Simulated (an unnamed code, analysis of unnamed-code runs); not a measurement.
**H_S in MgS (Fm-3m), charge 0**

Wanted: the geometry of H_S at charge 0 in MgS (Fm-3m), and the states that it brings. We take a cell of 64 host atoms with 1 S taken out and 1 H put in.

Method: plane-wave PAW DFT, PBE; relaxation and single points of a defect supercell, in the unnamed code.

**1. Starting point**

The cell holds 64 atoms: 32 Mg, 31 S and 1 H. Its edges and angles: a = 10.459 Å, b = 10.459 Å, c = 10.459 Å, α = 90.0°, β = 90.0°, γ = 90.0°. It derives from MgS (space group Fm-3m). Nearest the centre at fractional (0.250, 0.500, 0.500): H31 at 0.00 Å, Mg28 at 2.61 Å, Mg27 at 2.61 Å, Mg12 at 2.61 Å, Mg19 at 2.61 Å, Mg25 at 2.61 Å, Mg57 at 2.61 Å, S32 at 3.70 Å.

As a file:

```xyz
64
Lattice="10.4588 0.0000 0.0000 0.0000 10.4588 0.0000 0.0000 0.0000 10.4588" Properties=species:S:1:pos:R:3 pbc="T T T"
Mg    0.0000    0.0000    0.0000
Mg    0.0000    2.6147    2.6147
Mg    2.6147    0.0000    2.6147
Mg    2.6147    2.6147    0.0000
S     0.0000    0.0000    2.6147
S     0.0000    2.6147    0.0000
S     2.6147    0.0000    0.0000
S     2.6147    2.6147    2.6147
Mg    0.0000    0.0000    5.2294
Mg    0.0000    2.6147    7.8441
Mg    2.6147    0.0000    7.8441
Mg    2.6147    2.6147    5.2294
S     0.0000    0.0000    7.8441
S     0.0000    2.6147    5.2294
S     2.6147    0.0000    5.2294
S     2.6147    2.6147    7.8441
Mg    0.0000    5.2294    0.0000
Mg    0.0000    7.8441    2.6147
Mg    2.6147    5.2294    2.6147
Mg    2.6147    7.8441    0.0000
S     0.0000    5.2294    2.6147
S     0.0000    7.8441    0.0000
S     2.6147    5.2294    0.0000
S     2.6147    7.8441    2.6147
Mg    0.0000    5.2294    5.2294
Mg    0.0000    7.8441    7.8441
Mg    2.6147    5.2294    7.8441
Mg    2.6147    7.8441    5.2294
S     0.0000    5.2294    7.8441
S     0.0000    7.8441    5.2294
H     2.6147    5.2294    5.2294
S     2.6147    7.8441    7.8441
Mg    5.2294    0.0000    0.0000
Mg    5.2294    2.6147    2.6147
Mg    7.8441    0.0000    2.6147
Mg    7.8441    2.6147    0.0000
S     5.2294    0.0000    2.6147
S     5.2294    2.6147    0.0000
S     7.8441    0.0000    0.0000
S     7.8441    2.6147    2.6147
Mg    5.2294    0.0000    5.2294
Mg    5.2294    2.6147    7.8441
Mg    7.8441    0.0000    7.8441
Mg    7.8441    2.6147    5.2294
S     5.2294    0.0000    7.8441
S     5.2294    2.6147    5.2294
S     7.8441    0.0000    5.2294
S     7.8441    2.6147    7.8441
Mg    5.2294    5.2294    0.0000
Mg    5.2294    7.8441    2.6147
Mg    7.8441    5.2294    2.6147
Mg    7.8441    7.8441    0.0000
S     5.2294    5.2294    2.6147
S     5.2294    7.8441    0.0000
S     7.8441    5.2294    0.0000
S     7.8441    7.8441    2.6147
Mg    5.2294    5.2294    5.2294
Mg    5.2294    7.8441    7.8441
Mg    7.8441    5.2294    7.8441
Mg    7.8441    7.8441    5.2294
S     5.2294    5.2294    7.8441
S     5.2294    7.8441    5.2294
S     7.8441    5.2294    5.2294
S     7.8441    7.8441    7.8441
```

The host's dielectric constants go in as inputs: 5.41 for the electrons alone, 16.34 with the ions, from a response run on this crystal (DFPT, PBE) at that run's own cell.

The cell's shortest repeat is 10.5 Å.

The total moment is held at 1 μB.

**2. Relaxing the atoms, PBE**

Each atom starts 0.05 Å or so off its site in a random direction: a symmetric start keeps its symmetry, and would miss off-centre moves and Jahn–Teller distortions. Forces are taken at the zone centre alone. The electron count is odd, so at least one spin is unpaired; this run locks the moment at 1 μB.

File q0_M1.relax_smeared/input.yaml:

```yaml
crystal:
  lattice:
    - [5.22942281, 0.0, 0.0]
    - [0.0, 5.22942281, 0.0]
    - [0.0, 0.0, 5.22942281]
  atoms:
    - { symbol: Mg, position: [0.0, 0.0, 0.0] }
    - { symbol: Mg, position: [0.0, 0.5, 0.5] }
    - { symbol: Mg, position: [0.5, 0.0, 0.5] }
    - { symbol: Mg, position: [0.5, 0.5, 0.0] }
    - { symbol: S, position: [0.0, 0.0, 0.5] }
    - { symbol: S, position: [0.0, 0.5, 0.0] }
    - { symbol: S, position: [0.5, 0.0, 0.0] }
    - { symbol: S, position: [0.5, 0.5, 0.5] }
  supercell: [2, 2, 2]
  defects: [{ substitution: { at: 30, symbol: H } }]
basis:
  ecutwfc: 420
  xc_grid: 2
hamiltonian:
  xc: pbe
kpoints:
  mp_grid: { grid: [1, 1, 1] }
magnetization:
  spin_polarized: true
  initial_magnetization: 1
  spin_locking: { lock_magnetization: hard }
scf:
  occupations: { method: fermi_dirac, width: 0.01 }
  max_iter: 60
output:
  forces: true
  charged_corrections: { epsilon: 5.41, static_epsilon: 16.34 }
relax:
  f_tol: 0.01
  max_steps: 80
  random_displacement: { amplitude: 0.05, seed: 3989 }
checkpoint:
  write: "../q0_M1.relax_smeared.run"
  compress: false
  write_wavefunctions: true
  write_every: 100000
```

The run is started by

```sh
dft run input.yaml --threads 4 --pin off --max-ram 14131MiB --backend cpu --events-out ev --progress --plain --runs-dir out
```

Numbers of over 12 decimals in the logs are rounded to 6 here.

Output:

```text
[... repeated set-up lines and file paths are left out, and long positions are rounded to six places ...]
Engine: dft, aarch64-unknown-linux-gnu
Pseudopotentials: kind: paw
Pseudopotential: Mg, paw, valence charge 10, recommended cutoff 420 eV (normal), Mg.paw
Pseudopotential: S, paw, valence charge 6, recommended cutoff 420 eV (normal), S.paw
Pseudopotential: H, paw, valence charge 1, recommended cutoff 420 eV (normal), H.paw
Functional definition: PBE
  parameter kappa = 0.804
  parameter beta = 0.066725
  exchange = pbe_x(kappa = kappa, mu = beta*pi^2/3)
  correlation = pbe_c(beta = beta)
Crystal: 64 atoms, lattice volume = 1144.066 Å³
Basis set: ecut = 420 eV, 22335 PW (Γ), exchange–correlation on 144×144×144 points (8 copies of the dense FFT grid, shifted against one another)
Bands: 318, of which v1, the nominal top of the filled ones, is band 254 counted from 1 (253 counted from 0)
Symmetry: 1 space group operations
k-points: 1
Non-local potential: Mg, projectors of the file, l = 0: 3, l = 1: 2, l = 2: 1
Non-local potential: S, projectors of the file, l = 0: 2, l = 1: 2, l = 2: 2
Non-local potential: H, projectors of the file, l = 0: 2, l = 1: 1
PAW form: soft (Blöchl's): semilocal exchange-correlation on the pseudo side does not see the compensation charge
PAW one-centre angular grid: Mg, 110 points (default); XC on 64 Gauss nodes
PAW one-centre angular grid: S, 110 points (default); XC on 64 Gauss nodes
PAW one-centre angular grid: H, 110 points (default); XC on 64 Gauss nodes
Starting moments: Σ|m| = 1 μB on 64 of 64 sites
Initial wavefunctions: pseudopotential atomic-orbital guess
Functional: x = pbe(κ = 0.804, μ = 0.219515), c = pbe(β = 0.066725)
iter 1 solved again at ethr=2.09e-3 eV; its pass at ethr=3.10e-3 eV (dr2=1.06e1 eV) is discarded
SCF iter   1: F=—  HF=-89628.434409 eV  |F-HF|=—  |Δ(HF+E_count)|=         —  Δρ=1.89e-2 (↑1.69e-2 ↓1.89e-2)  dr2=1.06e1  dr2_m=1.64e-2  M=1.000 μB ∫|m|=1.000 μB  β_m=0.30  ethr=2.09e-3  ⟨swp⟩=13.0  Hψ=5386  notcnv=0  defer=1
preconditioner: auto → Kerker (q_TF=auto, 2.382 Å⁻¹)  [metal: Δε(μ)=0.022 eV  Ē_g=10.170 eV  σ=0.010 eV  W_gap=0.48  n_scr=250 (ndim 8)  ℏωp=17.4 eV  f_vac=0.000  D(μ)=50.78/eV (n_scr^D=460)]
spin=Collinear: Kerker preconditioning applied to the charge; magnetization (m = ρ↑ − ρ↓) channel mixes plain (no charge-response kernel on spin).
SCF iter   2: F=—  HF=-89627.594460 eV  |F-HF|=—  |Δ(HF+E_count)|=   8.40e-1  Δρ=1.37e-2 (↑1.23e-2 ↓1.37e-2)  dr2=5.97e0  dr2_m=8.28e-3  M=1.000 μB ∫|m|=1.001 μB  β_m=0.65  ethr=2.09e-3  ⟨swp⟩=2.0  Hψ=743  notcnv=0  defer=61
SCF iter   3: F=—  HF=-89627.679086 eV  |F-HF|=—  |Δ(HF+E_count)|=   8.46e-2  Δρ=2.12e-3 (↑2.11e-3 ↓2.12e-3)  dr2=2.25e-1  dr2_m=3.60e-4  M=1.000 μB ∫|m|=1.028 μB  β_m=0.77  ethr=1.18e-3  ⟨swp⟩=3.0  Hψ=1002  notcnv=0  defer=97
SCF iter   4: F=—  HF=-89627.787092 eV  |F-HF|=—  |Δ(HF+E_count)|=   1.08e-1  Δρ=5.25e-4 (↑5.06e-4 ↓5.25e-4)  dr2=9.79e-3  dr2_m=5.68e-5  M=1.000 μB ∫|m|=1.040 μB  β_m=0.88  ethr=4.44e-5  ⟨swp⟩=2.0  Hψ=934  notcnv=0  defer=116
SCF iter   5: F=—  HF=-89627.795418 eV  |F-HF|=—  |Δ(HF+E_count)|=   8.33e-3  Δρ=9.01e-5 (↑8.94e-5 ↓9.01e-5)  dr2=6.19e-4  dr2_m=1.02e-6  M=1.000 μB ∫|m|=1.041 μB  β_m=0.91  ethr=1.93e-6  ⟨swp⟩=2.0  Hψ=976  notcnv=0  defer=116
SCF iter   6: F=—  HF=-89627.796504 eV  |F-HF|=—  |Δ(HF+E_count)|=   1.09e-3  Δρ=3.32e-5 (↑3.32e-5 ↓2.77e-5)  dr2=7.31e-5  dr2_m=1.43e-6  M=1.000 μB ∫|m|=1.040 μB  β_m=0.96  ethr=1.22e-7  ⟨swp⟩=2.0  Hψ=1029  notcnv=0  defer=116
SCF iter   7: F=—  HF=-89627.796524 eV  |F-HF|=—  |Δ(HF+E_count)|=   2.09e-5  Δρ=7.97e-6 (↑7.97e-6 ↓7.11e-6)  dr2=4.32e-6  dr2_m=3.28e-8  M=1.000 μB ∫|m|=1.040 μB  β_m=0.98  ethr=1.44e-8  ⟨swp⟩=2.0  Hψ=741  notcnv=0  defer=116
SCF iter   8: F=—  HF=-89627.796526 eV  |F-HF|=—  |Δ(HF+E_count)|=   1.13e-6  Δρ=4.34e-6 (↑4.34e-6 ↓1.63e-6)  dr2=7.19e-7  dr2_m=5.25e-8  M=1.000 μB ∫|m|=1.040 μB  β_m=0.94  ethr=4.93e-10  ⟨swp⟩=3.0  Hψ=1597  notcnv=0
SCF iter   9: F=-89627.796526 eV  HF=-89627.796526 eV  |F-HF|=3.70e-8  |Δ(HF+E_count)|=   2.50e-9  Δρ=1.40e-6 (↑1.40e-6 ↓5.39e-7)  dr2=9.68e-8  dr2_m=4.61e-9  M=1.000 μB ∫|m|=1.040 μB  ethr=1.42e-10  ⟨swp⟩=3.0  Hψ=1277  notcnv=0
SCF 1 converged in 9 iterations: F = -89627.796526 eV  dr2 = 9.68e-8
  greatest PAW one-centre occupation: 1.000 electrons in one spin orbital (limit 2), on the Mg atom at site 59 (counted from 0), in its partial waves of l = 0
relax step   1: F+E_penalty+E_count = -89627.79652559 eV  Δ(F+E_penalty+E_count) = +0.000e0 eV  max|allowed force component| = 7.130e-1 eV/Å  Δτ_max = 0.0000 Å  (9 SCF iters, dr2 threshold 2.50e-6 eV, accepted)
[... the SCF cycles and remarks between the steps are left out from here to the last step ...]
relax step   2: F+E_penalty+E_count = -89628.32090354 eV  Δ(F+E_penalty+E_count) = -5.244e-1 eV  max|allowed force component| = 2.563e-1 eV/Å  Δτ_max = 0.1115 Å  (5 SCF iters, dr2 threshold 3.18e-5 eV, accepted)
relax step   3: F+E_penalty+E_count = -89628.43163345 eV  Δ(F+E_penalty+E_count) = -1.107e-1 eV  max|allowed force component| = 1.353e-1 eV/Å  Δτ_max = 0.0528 Å  (5 SCF iters, dr2 threshold 4.11e-6 eV, accepted)
relax step   4: F+E_penalty+E_count = -89628.46280005 eV  Δ(F+E_penalty+E_count) = -3.117e-2 eV  max|allowed force component| = 2.894e-2 eV/Å  Δτ_max = 0.0377 Å  (5 SCF iters, dr2 threshold 2.37e-6 eV, accepted)
relax step   5: F+E_penalty+E_count = -89628.46387446 eV  Δ(F+E_penalty+E_count) = -1.074e-3 eV  max|allowed force component| = 3.370e-2 eV/Å  Δτ_max = 0.0431 Å  (5 SCF iters, accepted)
relax step   6: F+E_penalty+E_count = -89628.46529234 eV  Δ(F+E_penalty+E_count) = -1.418e-3 eV  max|allowed force component| = 4.449e-2 eV/Å  Δτ_max = 0.0306 Å  (5 SCF iters, accepted)
relax step   7: F+E_penalty+E_count = -89628.47245383 eV  Δ(F+E_penalty+E_count) = -7.161e-3 eV  max|allowed force component| = 3.530e-2 eV/Å  Δτ_max = 0.0788 Å  (5 SCF iters, dr2 threshold 1.98e-6 eV, accepted)
relax step   8: F+E_penalty+E_count = -89628.47542091 eV  Δ(F+E_penalty+E_count) = -2.967e-3 eV  max|allowed force component| = 6.076e-2 eV/Å  Δτ_max = 0.0795 Å  (5 SCF iters, dr2 threshold 7.85e-7 eV, accepted)
relax step   9: F+E_penalty+E_count = -89628.48344998 eV  Δ(F+E_penalty+E_count) = -8.029e-3 eV  max|allowed force component| = 2.073e-2 eV/Å  Δτ_max = 0.0890 Å  (5 SCF iters, dr2 threshold 2.33e-6 eV, accepted)
SCF iter   1: F=—  HF=-89628.485231 eV  |F-HF|=—  |Δ(HF+E_count)|=         —  Δρ=3.28e-4 (↑3.16e-4 ↓3.28e-4)  dr2=6.07e-3  dr2_m=8.94e-6  M=1.000 μB ∫|m|=1.040 μB  β_m=0.30  ethr=1.04e-5  ⟨swp⟩=6.0  Hψ=1521  notcnv=0  defer=119
SCF iter   2: F=—  HF=-89628.484476 eV  |F-HF|=—  |Δ(HF+E_count)|=   7.54e-4  Δρ=2.40e-4 (↑2.30e-4 ↓2.40e-4)  dr2=3.22e-3  dr2_m=4.00e-6  M=1.000 μB ∫|m|=1.040 μB  β_m=0.65  ethr=1.20e-6  ⟨swp⟩=2.0  Hψ=772  notcnv=0  defer=119
SCF iter   3: F=—  HF=-89628.483614 eV  |F-HF|=—  |Δ(HF+E_count)|=   8.62e-4  Δρ=2.35e-5 (↑2.35e-5 ↓2.22e-5)  dr2=3.40e-5  dr2_m=2.70e-7  M=1.000 μB ∫|m|=1.040 μB  β_m=0.80  ethr=6.36e-7  ⟨swp⟩=2.0  Hψ=970  notcnv=0  defer=119
SCF iter   4: F=—  HF=-89628.484392 eV  |F-HF|=—  |Δ(HF+E_count)|=   7.78e-4  Δρ=6.16e-6 (↑6.13e-6 ↓6.16e-6)  dr2=2.15e-6  dr2_m=5.10e-9  M=1.000 μB ∫|m|=1.040 μB  β_m=0.89  ethr=6.71e-9  ⟨swp⟩=2.0  Hψ=695  notcnv=0  defer=119
SCF iter   5: F=—  HF=-89628.484393 eV  |F-HF|=—  |Δ(HF+E_count)|=   8.44e-7  Δρ=1.64e-6 (↑1.61e-6 ↓1.64e-6)  dr2=1.72e-7  dr2_m=2.50e-10  M=1.000 μB ∫|m|=1.040 μB  β_m=0.94  ethr=4.23e-10  ⟨swp⟩=2.0  Hψ=958  notcnv=0  defer=119
SCF iter   6: F=-89628.484393 eV  HF=-89628.484393 eV  |F-HF|=6.05e-9  |Δ(HF+E_count)|=   1.01e-7  Δρ=6.65e-7 (↑6.65e-7 ↓4.48e-7)  dr2=2.93e-8  dr2_m=6.96e-10  M=1.000 μB ∫|m|=1.040 μB  ethr=1.97e-11  ⟨swp⟩=3.0  Hψ=1660  notcnv=0
SCF 10 converged in 6 iterations: F = -89628.484393 eV  dr2 = 2.93e-8
relax step  10: F+E_penalty+E_count = -89628.48439339 eV  Δ(F+E_penalty+E_count) = -9.434e-4 eV  max|allowed force component| = 6.290e-3 eV/Å  Δτ_max = 0.0508 Å  (6 SCF iters, accepted)
NSCF: frozen V_eff on 1 k-points
the band table was solved once a step of the walk had ended and its energy, with any forces and stress, was formed, with the checks that follow a solve (2569 applications of the Hamiltonian). They found nothing against the state; [...]
SCF converged after 6 iterations
Stability checked in part: among states of this total moment the steps that led to this state did not find it unstable. No probe was made; neither looks for a lower state of another moment (fixed_total_moment; see scf.lower_state_search)
Magnetization: 1.0000 μB (254.0000 up, 253.0000 down)
Absolute magnetization: 1.0418 μB (∫|ρ↑−ρ↓|, with the PAW one-centre terms)
Spin contamination: 0.0003 ħ² per cell (⟨S²⟩ above its minimum at these occupations)
Per-site moments (μB) at R_I (Å): [(0.015563, 1.076278), (0.012803, 1.077398), (0.014641, 1.075533), [... 61 left out ...]
Free energy (F): -89628.484393 eV
Harris-Foulkes:  -89628.484393 eV  (|F-HF|=6.05e-9)
Internal energy: -89628.465331 eV  (E = F + TS)
E sigma→0 (E₀):  -89628.474862 eV
Entropy (-TS):   -0.019062 eV (-0.298 meV/atom)
Fermi energy:    8.844876 (↑ 8.844876, ↓ 7.459507) eV
--- Per-component energies (eV) ---
  E_band       = -10768.910030
  E_kinetic    = 5824.602872
  E_local      = -53898.205511  (includes V_loc(G=0)·N_el)
  E_nonlocal   = 3923.844349
  E_hartree    = 19219.013452
  E_xc         = -3992.648484
  E_vxc        = -3979.899965  (∫ρ·V_xc dr)
  E_paw        = -27980.943207  (= ΣΔE_a)
  E_vpaw       = -1077.277612  (= ΣTr[D̂ρ^β])
  E_aug_tail   = -0.001136  (compensation charges beyond the density's cutoff)
  E_ewald      = -32724.127666
  E_smearing   = -0.019062  (= −TS)
  E_closure    = -0.000000  (closes the sum)
  Σ components = -89628.484393   (vs F -89628.484393, Δ=0.00e0)
--- Forces (eV/Å), atoms counted from 1 ---
  atom   1  Mg    -0.00022296    -0.00010465     0.00005880
  atom   2  Mg    -0.00024803    -0.00009250     0.00018859
  [... 9 atoms left out ...]
  atom  12  Mg    -0.00061473    -0.00008718     0.00071771
  [... 1 atom left out ...]
  atom  14  S     -0.00043778    -0.00053266     0.00008916
  [... 4 atoms left out ...]
  atom  19  Mg     0.00130575     0.00120233     0.00443670
  [... 4 atoms left out ...]
  atom  24  S      0.00112719     0.00309581    -0.00329000
  atom  25  Mg     0.00021155    -0.00064833     0.00080235
  [... 1 atom left out ...]
  atom  27  Mg    -0.00082911    -0.00078088    -0.00015799
  atom  28  Mg     0.00117228    -0.00628911    -0.00124600
  [... 1 atom left out ...]
  atom  30  S     -0.00083887     0.00111417    -0.00022027
  atom  31  H     -0.00382743    -0.00194161     0.00374315
  [... 25 atoms left out ...]
  atom  57  Mg    -0.00444229     0.00103950    -0.00131086
  [... 7 atoms left out ...]
  max |Σ_I F_I| component: 6.99e-5 eV/Å
--- Band table (eV) ---
  k-point 0 ↑: bands = ["-68.7369", "-68.7368", "-68.7358", "-68.7282", [... 310 left out ...] "13.6699", "13.6700", "13.7594", "13.7795"]
  k-point 0 ↓: bands = ["-68.7318", "-68.7318", "-68.7306", "-68.7231", [... 310 left out ...] "13.6927", "13.6930", "13.7865", "13.8004"]
--- Relaxed structure (10 steps of the walk, 10 accepted, 0 SCFs on fresh bases) ---
  F+E_penalty+E_count = -89628.48439339 eV   max|allowed force component| = 6.290e-3 eV/Å
  atoms:
    - { symbol: Mg, position: [-0.000157, -0.000612, 0.000537] }
    - { symbol: Mg, position: [0.000263, 0.249471, 0.250381] }
    [... 9 atoms left out ...]
    - { symbol: Mg, position: [0.250079, 0.232105, 0.500625] }
    [... 1 atom left out ...]
    - { symbol: S, position: [0.004877, 0.254141, 0.500621] }
    [... 4 atoms left out ...]
    - { symbol: Mg, position: [0.252327, 0.501465, 0.256879] }
    [... 4 atoms left out ...]
    - { symbol: S, position: [0.250806, 0.748014, 0.251972] }
    - { symbol: Mg, position: [-0.017416, 0.499286, 0.500637] }
    [... 1 atom left out ...]
    - { symbol: Mg, position: [0.250068, 0.499288, 0.768110] }
    - { symbol: Mg, position: [0.252264, 0.743556, 0.498443] }
    [... 1 atom left out ...]
    - { symbol: S, position: [0.003849, 0.743778, 0.500232] }
    - { symbol: H, position: [0.274921, 0.523310, 0.475807] }
    [... 25 atoms left out ...]
    - { symbol: Mg, position: [0.493813, 0.501467, 0.498378] }
    [... 7 atoms left out ...]
```

The job ended after 3.6 min (4 threads of Arm Neoverse N1, shared host; peak memory 2.2 GiB; 14 min of CPU time).

The steps of the relaxation:

| step | energy less that of the first step (eV) | largest force component (eV/Å) |
| --- | --- | --- |
| 1 | 0.0000 | 0.7130 |
| 2 | -0.5244 | 0.2563 |
| 3 | -0.6351 | 0.1353 |
| 4 | -0.6663 | 0.0289 |
| 5 | -0.6673 | 0.0337 |
| 6 | -0.6688 | 0.0445 |
| 7 | -0.6759 | 0.0353 |
| 8 | -0.6789 | 0.0608 |
| 9 | -0.6869 | 0.0207 |
| 10 | -0.6879 | 0.0063 |

The atoms that moved most (Å, from the sites as typed, ahead of the random displacement, the mean shift of all atoms taken out):

| atom | dx | dy | dz | length |
| --- | --- | --- | --- | --- |
| H31 | 0.258 | 0.250 | -0.258 | 0.442 |
| Mg25 | -0.185 | -0.002 | 0.002 | 0.185 |
| Mg27 | -0.002 | -0.002 | 0.184 | 0.184 |
| Mg12 | -0.002 | -0.181 | 0.002 | 0.181 |
| Mg57 | -0.067 | 0.021 | -0.022 | 0.074 |
| Mg19 | 0.022 | 0.021 | 0.067 | 0.074 |
| S30 | 0.038 | -0.059 | -0.003 | 0.070 |
| S32 | 0.003 | -0.059 | -0.038 | 0.070 |

The largest force component ends at 0.0063 eV/Å, within the tolerance of 0.01 eV/Å. The energy fell by 0.69 eV, counted from the randomly displaced start.

Neighbours of H31 at the end:

| atom | distance (Å) |
| --- | --- |
| Mg57 | 2.313 |
| Mg19 | 2.313 |
| Mg28 | 2.328 |
| Mg12 | 3.068 |
| Mg27 | 3.078 |
| Mg25 | 3.079 |
| S53 | 3.322 |
| S62 | 3.327 |
| S24 | 3.327 |

[end of part 1 of 2]

[Logs are printed without paths, hosts, clocks, repeated set-up lines and the standing remarks that a program may print on its own settings, such as how far it seeks lower states.]

[Hosts, paths, dates, database ids (printed as entryN), source tags and the programs' standing remarks are cut or masked in the printed files.]

[A defect's name tells the site on which it was built; relaxed atoms can leave that site.]

[For some hosts the program warned that the k-mesh of the response run may be too coarse for force constants and the static dielectric constant; such warnings are not shown here.]
